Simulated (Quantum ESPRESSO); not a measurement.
# KClO3: valence-band photoemission, part 3 of 11

What would valence photoemission of KClO3 look like, and what sets its shape?

Quantum ESPRESSO 7.5; DFT, PBEsol, plane waves, ultrasoft GBRV pseudopotentials, scalar-relativistic (the session's first sound run).

So far. Step 2 (The base run: self-consistent run): At this level the gap is 5.14 eV on the k-mesh of the self-consistent run, which can miss the band edges.

## Step 4: Projected DOS and spectra

projwfc.x splits the states by atom and shell, which the spectra need, since each shell has its own cross section.

Contents of projwfc.in:

```
&projwfc
  prefix = 'pes'
  outdir = './tmp'
  filpdos = 'pes'
  ngauss = 0
  degauss = 0.00735
  DeltaE = 0.05
  Emin = -23.27
  Emax = 18.73
/
```

Started as:

```sh
OMP_NUM_THREADS=1 mpirun -n 4 projwfc.x -nk 4 -in projwfc.in > projwfc.out
```

Output:

```text
[banner, memory and clock lines left out]
Program PROJWFC v.7.5 starts

          URL

     ./tmp/pes.save/

     IMPORTANT: XC functional enforced from input :
     Exchange-correlation= PBESOL
                           (   1   4  10   8   0   0   0)
     Any further DFT definition will be discarded
     Please, verify this is what you really want

     G-vector sticks info

     Check: negative core charge=   -0.000002

     negative rho (up, down):  7.956E-03 0.000E+00

     Gaussian broadening (read from input): ngauss,degauss=   0    0.007350

     Calling projwave ....

  Problem Sizes
  natomwfc =           24
  nbnd     =           31
  nkstot   =          116
  npwx     =         2591
  nkb      =           75

     Atomic states used for projection
     (read from pseudopotential files):

     state #   1: atom   1 (K  ), wfc  1 (l=0 m= 1)
     state #   2: atom   1 (K  ), wfc  2 (l=1 m= 1)
     state #   3: atom   1 (K  ), wfc  2 (l=1 m= 2)
     state #   4: atom   1 (K  ), wfc  2 (l=1 m= 3)
     state #   5: atom   1 (K  ), wfc  3 (l=0 m= 1)
     state #   6: atom   1 (K  ), wfc  4 (l=1 m= 1)
     state #   7: atom   1 (K  ), wfc  4 (l=1 m= 2)
     state #   8: atom   1 (K  ), wfc  4 (l=1 m= 3)
     state #   9: atom   2 (Cl ), wfc  1 (l=0 m= 1)
     state #  10: atom   2 (Cl ), wfc  2 (l=1 m= 1)
     state #  11: atom   2 (Cl ), wfc  2 (l=1 m= 2)
     state #  12: atom   2 (Cl ), wfc  2 (l=1 m= 3)
     state #  13: atom   3 (O  ), wfc  1 (l=0 m= 1)
     state #  14: atom   3 (O  ), wfc  2 (l=1 m= 1)
     state #  15: atom   3 (O  ), wfc  2 (l=1 m= 2)
     state #  16: atom   3 (O  ), wfc  2 (l=1 m= 3)
     state #  17: atom   4 (O  ), wfc  1 (l=0 m= 1)
     state #  18: atom   4 (O  ), wfc  2 (l=1 m= 1)
     state #  19: atom   4 (O  ), wfc  2 (l=1 m= 2)
     state #  20: atom   4 (O  ), wfc  2 (l=1 m= 3)
     state #  21: atom   5 (O  ), wfc  1 (l=0 m= 1)
     state #  22: atom   5 (O  ), wfc  2 (l=1 m= 1)
     state #  23: atom   5 (O  ), wfc  2 (l=1 m= 2)
     state #  24: atom   5 (O  ), wfc  2 (l=1 m= 3)

 k =   0.0000000000  0.0000000000  0.0000000000
==== e(   1) =   -25.44117 eV ====
     psi = 0.987*[#   1]+0.012*[#   5]
    |psi|^2 = 1.000
==== e(   2) =   -21.90621 eV ====
     psi = 0.416*[#   9]+0.110*[#  13]+0.110*[#  17]+0.110*[#  21]+0.087*[#   5]
          +0.039*[#  16]+0.029*[#  19]+0.029*[#  23]+0.026*[#  10]+0.010*[#  20]
          +0.010*[#  24]+0.005*[#  14]+0.005*[#  18]+0.005*[#  22]+0.003*[#   1]

    |psi|^2 = 0.994
==== e(   3) =   -16.73523 eV ====
     psi = 0.234*[#  13]+0.234*[#  17]+0.234*[#  21]+0.117*[#  11]+0.117*[#  12]
          +0.013*[#  16]+0.010*[#  19]+0.010*[#  23]+0.004*[#  20]+0.004*[#  24]
          +0.003*[#  14]+0.003*[#  18]+0.003*[#  22]
    |psi|^2 = 0.987
==== e(   4) =   -16.73523 eV ====
     psi = 0.234*[#  13]+0.234*[#  17]+0.234*[#  21]+0.117*[#  11]+0.117*[#  12]
          +0.013*[#  16]+0.010*[#  19]+0.010*[#  23]+0.004*[#  20]+0.004*[#  24]
          +0.003*[#  14]+0.003*[#  18]+0.003*[#  22]
    |psi|^2 = 0.987
==== e(   5) =    -9.00187 eV ====
     psi = 0.942*[#   2]+0.013*[#   6]+0.009*[#   9]+0.007*[#  13]+0.007*[#  17]
          +0.007*[#  21]+0.005*[#  16]+0.004*[#  19]+0.004*[#  23]+0.002*[#   5]
          +0.001*[#  20]+0.001*[#  24]
    |psi|^2 = 1.000
==== e(   6) =    -8.96532 eV ====
     psi = 0.490*[#   3]+0.490*[#   4]+0.006*[#   7]+0.006*[#   8]+0.002*[#  15]
          +0.001*[#  20]+0.001*[#  24]
    |psi|^2 = 1.000
==== e(   7) =    -8.96532 eV ====
     psi = 0.490*[#   3]+0.490*[#   4]+0.006*[#   7]+0.006*[#   8]+0.002*[#  15]
          +0.001*[#  20]+0.001*[#  24]
    |psi|^2 = 1.000
==== e(   8) =    -8.43029 eV ====
     psi = 0.272*[#   9]+0.144*[#  13]+0.144*[#  17]+0.144*[#  21]+0.064*[#  10]
          +0.038*[#   5]+0.038*[#   2]+0.036*[#  16]+0.027*[#  19]+0.027*[#  23]
          +0.015*[#  14]+0.015*[#  18]+0.015*[#  22]+0.009*[#  20]+0.009*[#  24]
          +0.001*[#   1]+0.001*[#   6]
    |psi|^2 = 0.998
==== e(   9) =    -4.82280 eV ====
     psi = 0.551*[#  10]+0.076*[#  16]+0.057*[#  19]+0.057*[#  23]+0.053*[#   5]
          +0.035*[#  14]+0.035*[#  18]+0.035*[#  22]+0.019*[#  20]+0.019*[#  24]
          +0.018*[#   9]+0.009*[#  13]+0.009*[#  17]+0.009*[#  21]+0.005*[#   2]
          +0.001*[#   1]
    |psi|^2 = 0.990
==== e(  10) =    -4.59301 eV ====
     psi = 0.122*[#  11]+0.122*[#  12]+0.101*[#  16]+0.085*[#  19]+0.085*[#  23]
          +0.076*[#  13]+0.076*[#  17]+0.076*[#  21]+0.052*[#  20]+0.052*[#  24]
          +0.035*[#  15]+0.035*[#  14]+0.035*[#  18]+0.035*[#  22]+0.001*[#   3]
          +0.001*[#   4]
    |psi|^2 = 0.989
==== e(  11) =    -4.59301 eV ====
     psi = 0.122*[#  11]+0.122*[#  12]+0.101*[#  16]+0.085*[#  19]+0.085*[#  23]
          +0.076*[#  13]+0.076*[#  17]+0.076*[#  21]+0.052*[#  20]+0.052*[#  24]
          +0.035*[#  15]+0.035*[#  14]+0.035*[#  18]+0.035*[#  22]+0.001*[#   3]
          +0.001*[#   4]
    |psi|^2 = 0.989
==== e(  12) =    -0.40012 eV ====
     psi = 0.209*[#  15]+0.158*[#  20]+0.158*[#  24]+0.101*[#  14]+0.101*[#  18]
          +0.101*[#  22]+0.057*[#  19]+0.057*[#  23]+0.006*[#  16]
    |psi|^2 = 0.954
==== e(  13) =    -0.40012 eV ====
     psi = 0.209*[#  15]+0.158*[#  20]+0.158*[#  24]+0.101*[#  14]+0.101*[#  18]
          +0.101*[#  22]+0.057*[#  19]+0.057*[#  23]+0.006*[#  16]
    |psi|^2 = 0.954
==== e(  14) =     0.64318 eV ====
     psi = 0.140*[#  14]+0.140*[#  18]+0.140*[#  22]+0.139*[#  16]+0.113*[#  19]
          +0.113*[#  23]+0.063*[#  20]+0.063*[#  24]+0.038*[#  15]+0.006*[#  11]
          +0.006*[#  12]+0.003*[#   7]+0.003*[#   8]+0.001*[#   3]+0.001*[#   4]

    |psi|^2 = 0.970
==== e(  15) =     0.64318 eV ====
     psi = 0.140*[#  14]+0.140*[#  18]+0.140*[#  22]+0.139*[#  16]+0.113*[#  19]
          +0.113*[#  23]+0.063*[#  20]+0.063*[#  24]+0.038*[#  15]+0.006*[#  11]
[...]
|psi|^2 = 0.970
==== e(  16) =     1.38266 eV ====
     psi = 0.253*[#  14]+0.253*[#  18]+0.253*[#  22]+0.068*[#  10]+0.065*[#   5]
[...]
|psi|^2 = 0.958
[...]
psi = 0.332*[#  15]+0.249*[#  20]+0.249*[#  24]+0.083*[#  19]+0.083*[#  23]

[...]
+0.007*[#  19]+0.007*[#  23]+0.002*[#  20]+0.002*[#  24]
[...]
+0.005*[#   8]
[...]
+0.005*[#   8]
[...]
+0.096*[#   5]+0.045*[#   6]+0.035*[#  20]+0.035*[#  24]
[...]
psi = 0.004*[#   7]+0.004*[#   8]
[...]
psi = 0.004*[#   7]+0.004*[#   8]
[...]
+0.001*[#  18]+0.001*[#  22]
[...]
+0.001*[#  18]+0.001*[#  22]
[...]
+0.002*[#  20]+0.002*[#  24]+0.002*[#  15]
[...]
+0.002*[#   6]+0.001*[#   7]+0.001*[#   8]
[...]
+0.004*[#   8]
[...]
+0.003*[#   8]
[...]
+0.001*[#  19]+0.001*[#  22]+0.001*[#  23]
[...]
psi = 0.015*[#   7]+0.015*[#   8]
[...]
+0.002*[#  22]
[...]
+0.001*[#  21]
[...]
+0.001*[#  18]+0.001*[#  22]
[...]
+0.003*[#  20]+0.003*[#  24]+0.001*[#  11]+0.001*[#  12]
[...]
+0.001*[#  17]+0.001*[#  21]
[...]
k =   0.0000000000 -0.1796114408  0.0994995440
[...]
+0.005*[#  18]+0.005*[#  22]+0.002*[#   1]
[...]
+0.001*[#   7]+0.001*[#   8]
[...]
+0.003*[#  14]+0.003*[#  18]+0.003*[#  22]
[...]
+0.001*[#  15]
[...]
+0.001*[#   8]+0.001*[#   9]
[...]
+0.001*[#  20]+0.001*[#  24]
[...]
+0.006*[#   2]+0.002*[#   3]+0.002*[#   4]
[...]
+0.035*[#  14]+0.035*[#  18]+0.035*[#  22]+0.034*[#  15]
[...]
+0.001*[#   4]+0.001*[#   7]+0.001*[#   8]
[...]
+0.001*[#  10]+0.001*[#  13]+0.001*[#  17]+0.001*[#  21]
[...]
+0.006*[#  12]+0.003*[#   7]+0.003*[#   8]
[...]
+0.002*[#  13]+0.002*[#  17]+0.002*[#  21]
[...]
+0.001*[#  18]+0.001*[#  22]+0.001*[#   1]
[...]
+0.002*[#  22]+0.001*[#  19]+0.001*[#  23]
[...]
k =   0.0000000000 -0.2694171612  0.1492493161
[...]
+0.002*[#   7]+0.002*[#   8]
[...]
+0.002*[#   8]+0.001*[#   9]
[...]
+0.001*[#  20]+0.001*[#  24]
[...]
+0.007*[#  20]+0.007*[#  24]+0.003*[#   7]+0.003*[#   8]
[...]
+0.035*[#  14]+0.035*[#  18]+0.035*[#  22]+0.032*[#  15]
[...]
+0.002*[#  10]+0.001*[#  13]+0.001*[#  17]+0.001*[#  21]
[...]
k =   0.0000000000 -0.3592228817  0.1989990881
[...]
+0.005*[#  18]+0.005*[#  22]
[...]
+0.006*[#  24]+0.005*[#   5]+0.002*[#   7]+0.002*[#   8]
[...]
+0.036*[#  14]+0.036*[#  18]+0.036*[#  22]+0.031*[#  15]
[...]
+0.005*[#   7]+0.005*[#   8]+0.003*[#  10]+0.002*[#   9]
[...]
+0.014*[#  12]+0.006*[#  14]+0.006*[#  18]+0.006*[#  22]
[...]
k =   0.0000000000  0.4490286021 -0.2487488601
[...]
psi = 0.996*[#   1]+0.001*[#   5]
[...]
k =  -0.0777740353 -0.0449028602  0.0994995440
[...]
k =  -0.0777740353 -0.1347085806  0.1492493161
[...]
k =  -0.0777740353 -0.2245143010  0.1989990881
[...]
psi = 0.972*[#   1]+0.018*[#   6]+0.004*[#   7]+0.004*[#   8]
[...]
k =  -0.0777740353 -0.3143200214  0.2487488601
[...]
psi = 0.981*[#   1]+0.011*[#   6]+0.003*[#   7]+0.003*[#   8]
[...]
k =  -0.0777740353  0.4939314623 -0.1989990881
[...]
psi = 0.986*[#   1]+0.004*[#   6]+0.003*[#   7]+0.003*[#   8]
[...]
psi = 0.211*[#  11]+0.211*[#  12]+0.046*[#  14]+0.046*[#  18]+0.046*[#  
[... cut ...]
.001*[#  11]+0.001*[#  12]

[...]
+0.017*[#   8]+0.005*[#   5]+0.003*[#   6]+0.002*[#  10]
[...]
+0.002*[#  14]+0.002*[#  18]+0.002*[#  22]+0.001*[#  15]
[...]
+0.004*[#  21]+0.002*[#  14]+0.002*[#  18]+0.002*[#  22]
[...]
+0.002*[#   6]+0.001*[#   7]+0.001*[#   8]+0.001*[#  10]
[...]
+0.003*[#  20]+0.003*[#  24]+0.002*[#  15]
[...]
+0.001*[#  14]+0.001*[#  18]+0.001*[#  22]
[...]
+0.003*[#  10]+0.002*[#  15]+0.001*[#   9]
[...]
k =   0.6221922822  0.3592228817 -0.3482484042
[...]
+0.002*[#   6]+0.001*[#   9]
[...]
+0.002*[#  19]+0.002*[#  23]
[...]
+0.001*[#   3]+0.001*[#   4]
[...]
+0.006*[#   8]+0.002*[#   3]+0.002*[#   4]
[...]
+0.016*[#  16]+0.003*[#   3]+0.003*[#   4]
[...]
+0.011*[#  12]+0.005*[#   7]+0.005*[#   8]
[...]
+0.001*[#  16]
[...]
+0.018*[#   8]
[...]
+0.001*[#   9]
[...]
+0.002*[#  17]+0.002*[#  21]
[...]
+0.002*[#  18]+0.002*[#  22]
[...]
+0.003*[#  20]+0.003*[#  24]+0.002*[#  15]+0.002*[#   9]
[...]
psi = 0.003*[#   7]+0.003*[#   8]
[...]
+0.002*[#  13]+0.002*[#  17]+0.002*[#  21]
[...]
+0.001*[#  22]
[...]
+0.001*[#  16]
[...]
+0.002*[#  16]+0.002*[#  19]+0.002*[#  23]
[...]
+0.004*[#  11]+0.004*[#  12]
[...]
k =   0.6221922822  0.2694171612 -0.2984986321
[...]
+0.004*[#   8]
[...]
+0.003*[#  22]
[...]
+0.003*[#  22]
[...]
+0.004*[#  20]+0.004*[#  24]+0.003*[#   7]+0.003*[#   8]
[...]
+0.001*[#  20]+0.001*[#  24]
    |psi|^2 = 1.000
==== e(   7) =    -9.01099 eV ====
     psi = 0.489*[#   3]+0.489*[#   4]+0.008*[#   2]+0.003*[#  15]+0.002*[#  20]
          +0.002*[#  24]+0.001*[#  19]+0.001*[#  23]+0.001*[#  16]
    |psi|^2 = 1.000
==== e(   8) =    -8.67799 eV ====
     psi = 0.212*[#   2]+0.158*[#   9]+0.095*[#  13]+0.095*[#  17]+0.095*[#  21]
[...]
|psi|^2 = 0.999
==== e(   9) =    -4.57607 eV ====
     psi = 0.350*[#  10]+0.089*[#  16]+0.069*[#  19]+0.069*[#  23]+0.048*[#  14]
[...]
+0.002*[#   4]+0.002*[#   9]
    |psi|^2 = 0.987
==== e(  10) =    -4.24705 eV ====
     psi = 0.105*[#  16]+0.103*[#  10]+0.089*[#  11]+0.089*[#  12]+0.086*[#  19]
[...]
+0.015*[#   6]+0.004*[#   2]+0.004*[#   9]+0.003*[#   7]+0.003*[#   8]

    |psi|^2 = 0.989
==== e(  11) =    -4.15645 eV ====
     psi = 0.116*[#  16]+0.109*[#  11]+0.109*[#  12]+0.096*[#  19]+0.096*[#  23]
          +0.075*[#  13]+0.075*[#  17]+0.075*[#  21]+0.055*[#  20]+0.055*[#  24]
          +0.034*[#  15]+0.026*[#  14]+0.026*[#  18]+0.026*[#  22]+0.004*[#   7]
          +0.004*[#   8]+0.003*[#  10]+0.001*[#   3]+0.001*[#   4]
    |psi|^2 = 0.988
==== e(  12) =    -0.76987 eV ====
     psi = 0.207*[#  15]+0.159*[#  20]+0.159*[#  24]+0.081*[#  14]+0.081*[#  18]
          +0.081*[#  22]+0.062*[#  19]+0.062*[#  23]+0.018*[#   5]+0.014*[#  16]
          +0.010*[#   7]+0.010*[#   8]+0.005*[#   6]+0.003*[#   3]+0.003*[#   4]

    |psi|^2 = 0.960
==== e(  13) =    -0.65333 eV ====
     psi = 0.210*[#  15]+0.162*[#  20]+0.162*[#  24]+0.079*[#  14]+0.079*[#  18]
          +0.079*[#  22]+0.064*[#  19]+0.064*[#  23]+0.016*[#   7]+0.016*[#   8]
          +0.016*[#  16]+0.004*[#   3]+0.004*[#   4]+0.001*[#  11]+0.001*[#  12]

    |psi|^2 = 0.958
==== e(  14) =     0.76204 eV ====
     psi = 0.163*[#  14]+0.163*[#  18]+0.163*[#  22]+0.114*[#  16]+0.092*[#  19]
          +0.092*[#  23]+0.048*[#  20]+0.048*[#  24]+0.026*[#  15]+0.019*[#   6]
          +0.011*
```

The job ended after 2.1 s (4 MPI ranks of Arm Neoverse V1, shared host).

Numbers from this step:

```
zero of energy                                 : valence-band maximum
gap from the DOS mesh                          : 5.141 eV
share of occupied states in no projected shell : 0.0139 of the occupied states in the window
```

The DOS has structure finer than the step of the table below, so its rows give means over 2 eV, whole bins alone (the curve runs from -25.3 to 14.0 eV). Peaks (eV: height): total -18.8: 18.8, -11.1: 21.3, -6.3: 11.2, -2.6: 10.4; O 2p -6.3: 5.58, -2.6: 9.64, -1.4: 9.36, -0.5: 8.60; K 3p -11.1: 19.9; Cl 3p -18.8: 4.48, -6.9: 2.54, -6.3: 3.26, 5.7: 1.84; O 2s -23.9: 3.23, -18.8: 12.9, -10.5: 2.15, -6.3: 2.13.

The DOS by E, zero at the valence-band maximum; means over each step; 7 of 8 lines; values in states/eV/cell:

```csv
E (eV),total,O 2p,K 3p,Cl 3p,O 2s,Cl 3s,K 4p
-24,1.00,0.138,8.3e-5,0.0298,0.337,0.419,0.0598
-22,0,0,0,0,0,0,0
-20,0.236,0.0120,1.4e-4,0.0563,0.160,1.5e-5,0.00365
-18,1.76,0.0893,9.0e-4,0.420,1.20,1.1e-4,0.0222
-16,0,0,0,0,0,0,0
-14,0,0,0,0,0,0,0
-12,2.62,0.0607,2.34,0.0199,0.0988,0.0629,0.0260
-10,1.38,0.120,0.603,0.0815,0.351,0.203,0.0150
-8,0.222,0.0935,0,0.0873,0.0232,5.5e-4,0.0119
-6,2.78,1.32,0,0.869,0.484,0.00805,0.0530
-4,0.0494,0.0447,0,1.4e-4,5.6e-5,8.8e-6,9.7e-4
-2,3.95,3.64,0,0.0410,0.00823,0.00203,0.0742
0,2.00,1.73,0,0.114,0.00302,0.0681,0.0408
2,0,0,0,0,0,0,0
4,7.1e-4,2.4e-4,0,3.1e-4,4.3e-5,0,2.4e-5
6,2.63,0.897,0,0.933,0.176,0.0655,0.112
8,2.25,0.349,0,0.145,0.0570,0.118,0.533
10,4.14,0.108,0,0.0490,0.0219,0.0238,0.518
12,2.61,0.0602,0,0.0186,0.0173,0.0133,0.631
```

This run's widths, added to any smearing of the DOS itself: Gaussian 0.1 eV, Lorentzian 0.1 eV plus 0.03 an eV of depth. Intensity against binding energy, zero at the valence-band maximum; values in % of the maximum within 13 eV:

```csv
binding energy (eV),21.2 eV,40.8 eV,60 eV,1486.7 eV,5950 eV
-1,0.848,0.825,0.844,0.194,0.228
0,17.5,15.9,16.3,4.08,6.41
1,15.7,15.6,15.7,1.56,1.12
2,9.00,9.01,9.04,0.912,0.618
3,33.2,33.6,33.6,2.80,1.58
4,1.69,1.59,1.65,0.492,0.515
5,1.80,1.45,1.61,0.891,1.00
6,17.2,12.7,14.3,8.21,9.30
7,35.5,22.5,25.7,15.0,15.7
8,1.84,1.44,1.69,1.61,1.84
9,0.629,0.847,1.11,2.13,2.59
10,-,2.29,3.35,8.98,12.1
11,-,15.1,23.6,87.6,89.9
12,-,1.59,2.42,8.25,8.82
13,-,0.468,0.691,2.04,2.29
14,-,0.283,0.416,1.07,1.27
15,-,0.244,0.366,0.836,1.06
16,-,0.286,0.447,0.947,1.26
17,-,0.499,0.812,1.65,2.26
18,-,1.80,3.02,6.04,8.26
19,-,11.2,18.9,37.7,51.3
20,-,1.19,1.99,4.00,5.59
21,-,0.466,0.744,1.55,2.41
22,-,0.430,0.648,1.44,2.66
23,-,1.04,1.50,3.57,7.46
24,-,5.83,8.34,20.2,43.7
25,-,0.920,1.32,3.17,6.73
```

Maxima picked by a test of local sharpness, so broad peaks and shoulders can be missing; peaks within 0.45 eV of a curve's cut are left out. Valence peaks, by row:

```csv
photon energy (eV),binding energy (eV),height (% of the maximum within 13 eV),main shell,its share (%)
21.2,6.422,68.09,O 2p,62.53
21.2,2.672,91.65,O 2p,99.54
21.2,1.472,100,O 2p,98.08
21.2,0.4717,94.67,O 2p,96.16
40.8,23.97,5.929,O 2p,50.06
40.8,18.87,12.49,O 2s,71.12
40.8,11.12,16.72,K 3p,70.84
40.8,6.422,49.54,O 2p,87.41
40.8,2.672,92.89,O 2p,99.87
40.8,1.472,100,O 2p,99.72
40.8,0.4717,93.15,O 2p,99.36
60,23.97,8.486,O 2s,39.44
60,18.87,21.15,O 2s,75.69
60,11.12,26.19,K 3p,75.13
60,6.422,56.05,O 2p,77
60,2.672,92.69,O 2p,99.74
60,1.472,100,O 2p,99.38
60,0.4717,93.58,O 2p,98.57
1487,23.97,20.59,Cl 3s,60
1487,18.87,42.22,O 2s,86.72
1487,11.12,100,K 3p,88.88
1487,6.422,32.03,O 2s,54.13
1487,2.722,7.161,O 2p,90.06
1487,1.472,8.482,O 2p,81.81
1487,0.3217,12.17,O 2p,38.72
5950,23.97,44.5,Cl 3s,74.16
5950,18.87,57.49,O 2s,92.11
5950,11.12,100,K 3p,78.89
5950,6.422,36.18,O 2s,69.32
5950,1.472,4.53,O 2p,56.42
5950,0.2717,17.13,Cl 3s,77.33
```

[end of part 3 of 11]

[Logs are printed without paths, hosts, clocks, repeated set-up lines and the standing remarks that a program may print on its own settings, such as how far it seeks lower states.]

[Hosts, paths, dates, database ids (printed as entryN), source tags and the programs' standing remarks are cut or masked in the printed files.]

[Maps of the electrostatic potential energy from the unnamed code leave out the sawtooth potential of an applied field or a dipole correction, so their vacuum need not be flat; work functions include it.]

[Peak lists hold at most the 14 tallest peaks of each spectrum; further lines can be left out.]
